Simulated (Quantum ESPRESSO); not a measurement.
# FeAs (Westerveldite): parallel and opposed starts, part 2 of 2

Wanted: the moments of FeAs (Westerveldite) and the energy of each order that was tried.

Quantum ESPRESSO 7.5; PBEsol; plane waves with GBRV 1.5 PBEsol potentials, no spin-orbit coupling.

So far, absolute magnetization (μB): step 2 (run 1 (ferro ++++)) 3.68.

The database entry behind the starting cell differs from later determinations by our own check (old inner coordinates), so it need not match the best structure at ambient conditions.

### 3. Run 2, typed as antiferro ++−−

Contents of pw.in:

```
&CONTROL
  calculation = 'scf'
  prefix = 'pwscf'
  outdir = './tmp'
  pseudo_dir = './pseudo'
  disk_io = 'nowf'
/
&SYSTEM
  ibrav = 0
  nat = 8
  ntyp = 3
  ecutwfc = 40
  ecutrho = 280
  nbnd = 55
  occupations = 'smearing'
  smearing = 'fd'
  degauss = 0.00734986
  nspin = 2
  starting_magnetization(1) = 0.175
  starting_magnetization(2) = -0.175
  starting_magnetization(3) = 0
/
&ELECTRONS
  conv_thr = 1.6d-08
  electron_maxstep = 150
  mixing_beta = 0.3
/
ATOMIC_SPECIES
Fe1    55.8450 fe_pbesol_v1.5.uspp.F.UPF
Fe2    55.8450 fe_pbesol_v1.5.uspp.F.UPF
As     74.9216 as_pbesol_v1.uspp.F.UPF
CELL_PARAMETERS angstrom
   5.4390000000    0.0000000000    0.0000000000
   0.0000000000    3.3730000000    0.0000000000
   0.0000000000    0.0000000000    6.0280000000
ATOMIC_POSITIONS crystal
Fe1     0.9900000000    0.7500000000    0.1900000000
Fe1     0.0100000000    0.2500000000    0.8100000000
Fe2     0.5100000000    0.2500000000    0.6900000000
Fe2     0.4900000000    0.7500000000    0.3100000000
As      0.8000000000    0.7500000000    0.5800000000
As      0.2000000000    0.2500000000    0.4200000000
As      0.7000000000    0.2500000000    0.0800000000
As      0.3000000000    0.7500000000    0.9200000000
K_POINTS automatic
6 8 4 0 0 0
```

On the command line:

```bash
> OMP_NUM_THREADS=1 mpirun -n 4 pw.x -nk 4 -in pw.in > pw.out
```

Output:

```text
[banner, memory and clock lines left out]
Program PWSCF v.7.5 starts

     Message from routine setup:
     using ibrav=0 with symmetry is DISCOURAGED, use correct ibrav instead

     bravais-lattice index     =            0
     lattice parameter (alat)  =      10.2782  a.u.
     unit-cell volume          =     746.2859 (a.u.)^3
     number of atoms/cell      =            8
     number of atomic types    =            3
     number of electrons       =        84.00
     number of Kohn-Sham states=           55
     kinetic-energy cutoff     =      40.0000  Ry
     charge density cutoff     =     280.0000  Ry
     scf convergence threshold =      1.6E-08
     mixing beta               =       0.3000
     number of iterations used =            8  plain     mixing
     Exchange-correlation= SLA  PW   PSX  PSC
                           (   1   4  10   8   0   0   0)

     celldm(1)=  10.278220  celldm(2)=   0.000000  celldm(3)=   0.000000
     celldm(4)=   0.000000  celldm(5)=   0.000000  celldm(6)=   0.000000

     crystal axes: (cart. coord. in units of alat)
               a(1) = (   1.000000   0.000000   0.000000 )
               a(2) = (   0.000000   0.620151   0.000000 )
               a(3) = (   0.000000   0.000000   1.108292 )

     reciprocal axes: (cart. coord. in units 2 pi/alat)
               b(1) = (  1.000000  0.000000  0.000000 )
               b(2) = (  0.000000  1.612511  0.000000 )
               b(3) = (  0.000000  0.000000  0.902289 )

     PseudoPot. # 1 for Fe read from file:
     fe_pbesol_v1.5.uspp.F.UPF
     Pseudo is Ultrasoft + core correction, Zval = 16.0

     PseudoPot. # 2 for Fe read from file:
     fe_pbesol_v1.5.uspp.F.UPF
     Pseudo is Ultrasoft + core correction, Zval = 16.0

     PseudoPot. # 3 for As read from file:
     as_pbesol_v1.uspp.F.UPF
     Pseudo is Ultrasoft + core correction, Zval =  5.0

     atomic species   valence    mass     pseudopotential
     Fe1              16.00    55.84500     Fe( 1.00)
     Fe2              16.00    55.84500     Fe( 1.00)
     As                5.00    74.92160     As( 1.00)

     Starting magnetic structure
     atomic species   magnetization
     Fe1             0.175
     Fe2            -0.175
     As              0.000

      4 Sym. Ops., with inversion, found ( 2 have fractional translation)

   Cartesian axes

     site n.     atom                  positions (alat units)
         1        Fe1    tau(   1) = (   0.9900000   0.4651131   0.2105755  )
         2        Fe1    tau(   2) = (   0.0100000   0.1550377   0.8977165  )
         3        Fe2    tau(   3) = (   0.5100000   0.1550377   0.7647215  )
         4        Fe2    tau(   4) = (   0.4900000   0.4651131   0.3435705  )
         5        As     tau(   5) = (   0.8000000   0.4651131   0.6428093  )
         6        As     tau(   6) = (   0.2000000   0.1550377   0.4654826  )
         7        As     tau(   7) = (   0.7000000   0.1550377   0.0886634  )
         8        As     tau(   8) = (   0.3000000   0.4651131   1.0196286  )

     number of k points=    70  Fermi-Dirac smearing, width (Ry)=  0.0073
                       cart. coord. in units 2pi/alat
        k(    1) = (   0.0000000   0.0000000   0.0000000), wk =   0.0052083
        k(    2) = (   0.0000000   0.0000000   0.2255723), wk =   0.0104167
        k(    3) = (   0.0000000   0.0000000  -0.4511447), wk =   0.0052083
        k(    4) = (   0.0000000   0.2015639   0.0000000), wk =   0.0104167
        k(    5) = (   0.0000000   0.2015639   0.2255723), wk =   0.0208333
        [... 65 further k-points ...]

     Dense  grid:    59063 G-vectors     FFT dimensions: (  60,  36,  64)

     Smooth grid:    25489 G-vectors     FFT dimensions: (  45,  30,  45)

     Check: negative core charge=   -0.000020
     Generating pointlists ...
     new r_m :   0.1777 (alat units)  1.8268 (a.u.) for type    1
     new r_m :   0.1777 (alat units)  1.8268 (a.u.) for type    2
     new r_m :   0.1777 (alat units)  1.8268 (a.u.) for type    3

     Initial potential from superposition of free atoms

     starting charge      79.9991, renormalised to      84.0000
     Starting wfcs are   68 randomized atomic wfcs

     Self-consistent Calculation

     iteration #  1     ecut=    40.00 Ry     beta= 0.30
     Davidson diagonalization with overlap
     ethr =  1.00E-02,  avg # of iterations =  3.3

     total energy              =   -1159.32198628 Ry
     estimated scf accuracy    <       5.29110013 Ry

     total magnetization       =    -0.00 Bohr mag/cell
     absolute magnetization    =     9.07 Bohr mag/cell

     iteration #  2     ecut=    40.00 Ry     beta= 0.30
     Davidson diagonalization with overlap
     ethr =  6.30E-03,  avg # of iterations =  2.4

     total energy              =   -1160.16048712 Ry
     estimated scf accuracy    <       5.83100359 Ry

     total magnetization       =    -0.00 Bohr mag/cell
     absolute magnetization    =     5.65 Bohr mag/cell

     [... further iterations left out ...]

     iteration # 17     ecut=    40.00 Ry     beta= 0.30
     Davidson diagonalization with overlap
     ethr =  9.55E-10,  avg # of iterations =  1.4

     total energy              =   -1160.85555265 Ry
     estimated scf accuracy    <       0.00000006 Ry

     total magnetization       =    -0.00 Bohr mag/cell
     absolute magnetization    =     4.69 Bohr mag/cell

     iteration # 18     ecut=    40.00 Ry     beta= 0.30
     Davidson diagonalization with overlap
     ethr =  6.78E-11,  avg # of iterations =  3.6

     Magnetic moment per site  (integrated on atomic sphere of radius R)
     atom   1 (R=0.178)  charge= 14.1975  magn=  1.0594
     atom   2 (R=0.178)  charge= 14.1975  magn=  1.0594
     atom   3 (R=0.178)  charge= 14.1976  magn= -1.0594
     atom   4 (R=0.178)  charge= 14.1976  magn= -1.0594
     atom   5 (R=0.178)  charge=  2.4393  magn=  0.0035
     atom   6 (R=0.178)  charge=  2.4393  magn=  0.0035
     atom   7 (R=0.178)  charge=  2.4393  magn= -0.0035
     atom   8 (R=0.178)  charge=  2.4393  magn= -0.0035

     End of self-consistent calculation

     Number of k-points >= 100: set verbosity='high' to print the bands.

     the Fermi energy is    13.8126 ev

!    total energy              =   -1160.85555270 Ry
     estimated scf accuracy    <       0.00000001 Ry
     smearing contrib. (-TS)   =      -0.01591725 Ry
     internal energy E=F+TS    =   -1160.83963545 Ry

     The total energy is F=E-TS. E is the sum of the following terms:
     one-electron contribution =    -657.89699867 Ry
     hartree contribution      =     371.88172807 Ry
     xc contribution           =    -241.24670731 Ry
     ewald contribution        =    -633.57765754 Ry

     total magnetization       =     0.00 Bohr mag/cell
     absolute magnetization    =     4.69 Bohr mag/cell

     convergence has been achieved in  18 iterations
```

Run time: 3.2 min. Hardware: 4 MPI ranks of Arm Neoverse V2, shared host; peak memory 0.92 GiB.

Spin moment in the atom's sphere by atom:

```
atom  spin moment in the atom's sphere (μB)
 Fe1                                   1.06
 Fe2                                   1.06
 Fe3                                  -1.06
 Fe4                                  -1.06
 As5                                   0.00
 As6                                   0.00
 As7                                   0.00
 As8                                   0.00
```

This step gave:

- smearing term TS: 0.2166 eV
- magnetization: 0 μB
- absolute magnetization: 4.695 μB
- final state: antiferromagnetic

### 4. Run 3 (antiferro +−+−)

pw.in: that of step 3 with these lines changed.

```diff
@@ -37,4 +37,4 @@
 Fe1     0.9900000000    0.7500000000    0.1900000000
-Fe1     0.0100000000    0.2500000000    0.8100000000
-Fe2     0.5100000000    0.2500000000    0.6900000000
+Fe2     0.0100000000    0.2500000000    0.8100000000
+Fe1     0.5100000000    0.2500000000    0.6900000000
 Fe2     0.4900000000    0.7500000000    0.3100000000
```

Output:

```text
     [... lines left out ...]
Program PWSCF v.7.5 starts
     [... lines left out ...]
     number of atoms/cell      =            8
     [... lines left out ...]
     number of electrons       =        84.00
     number of Kohn-Sham states=           55
     kinetic-energy cutoff     =      40.0000  Ry
     charge density cutoff     =     280.0000  Ry
     scf convergence threshold =      1.6E-08
     [... lines left out ...]
      4 Sym. Ops. (no inversion) found ( 3 have fractional translation)
     [... lines left out ...]
     number of k points=    60  Fermi-Dirac smearing, width (Ry)=  0.0073
     [... lines left out ...]
     iteration # 18     ecut=    40.00 Ry     beta= 0.30
     [... lines left out ...]
     Magnetic moment per site  (integrated on atomic sphere of radius R)
     atom   1 (R=0.178)  charge= 14.1956  magn=  1.2675
     atom   2 (R=0.178)  charge= 14.1956  magn= -1.2675
     atom   3 (R=0.178)  charge= 14.1956  magn=  1.2675
     atom   4 (R=0.178)  charge= 14.1956  magn= -1.2675
     atom   5 (R=0.178)  charge=  2.4410  magn= -0.0047
     atom   6 (R=0.178)  charge=  2.4410  magn=  0.0047
     atom   7 (R=0.178)  charge=  2.4410  magn= -0.0047
     atom   8 (R=0.178)  charge=  2.4410  magn=  0.0047
     [... lines left out ...]
     the Fermi energy is    13.7847 ev
!    total energy              =   -1160.85809584 Ry
     estimated scf accuracy    <          2.5E-09 Ry
     smearing contrib. (-TS)   =      -0.01289075 Ry
     [... lines left out ...]
     total magnetization       =     0.00 Bohr mag/cell
     absolute magnetization    =     5.62 Bohr mag/cell
     convergence has been achieved in  18 iterations
```

Wall time 2.8 min (4 MPI ranks); peak memory 0.86 GiB; 11 min of CPU time.

Spin moment in the atom's sphere by atom:

```
atom  spin moment in the atom's sphere (μB)
 Fe1                                   1.27
 Fe2                                  -1.27
 Fe3                                   1.27
 Fe4                                  -1.27
 As5                                   0.00
 As6                                   0.00
 As7                                   0.00
 As8                                   0.00
```

This step gave:

- smearing term TS: 0.1754 eV
- magnetization: 0 μB
- absolute magnetization: 5.617 μB
- final state: antiferromagnetic

### 5. Ranking

An order is kept where moments of 0.15 μB or more survive with the typed signs; meshes match where a doubled cell samples the same k points as the first cell.

Orders:

```
         start        final state  typed order kept  energy over the lowest (meV a seeded atom)  largest site moment (μB)  net moment (μB a cell of the first run)  mesh matched  CPU time (s)
    ferro ++++      ferromagnetic               yes                                        21.8                    0.8026                                    2.957           yes         798.5
antiferro ++--  antiferromagnetic               yes                                        8.65                     1.059                                        0           yes         777.8
antiferro +-+-  antiferromagnetic               yes                                           0                     1.268                                        0           yes         675.4
```

### 6. What came out

```
lowest state found      : antiferromagnetic (from antiferro +-+-)
largest site moment     : 1.27 μB
next state with moments : antiferromagnetic, 8.65 meV a seeded atom higher
```

The smearing terms TS of the orders run from 44 to 71 meV a seeded atom, so the differences would change at a smaller width: an order with a larger TS is lowered more by the smearing. Only these 3 starts were compared; other wavevectors, canted and longer-period orders were not. A computed site moment is spin alone and hangs on the region that is counted: the program's spheres do not touch and miss the tail of the moment. Measured moments hold any orbital part as well, and belong to the order of the sample, which need not be the order of this run. Energies are free energies at an electronic temperature of 1160 K, which lowers moments and differences where the moments are itinerant.

Comparison with the measured values:

```
        quantity  measured    in the sphere
moment (Fe) (μB)       0.5  1.27 (+153.5 %)
```

Measured values from arxiv:1012.5311 (2010).

**Verdict.** The moment is off by +153.5 %. No cell relaxation is part of this session.

[Logs and program files are shortened in this print: banners, set-up blocks, solver, clock and traceback lines can be left out without a mark of their own.]

[Logs are printed without paths, hosts, clocks, repeated set-up lines and the standing remarks that a program may print on its own settings, such as how far it seeks lower states.]

[Hosts, paths, dates, database ids (printed as entryN), source tags and the programs' standing remarks are cut or masked in the printed files.]

[Where a cell is said to come from a database of computed structures, the database is the Materials Project.]
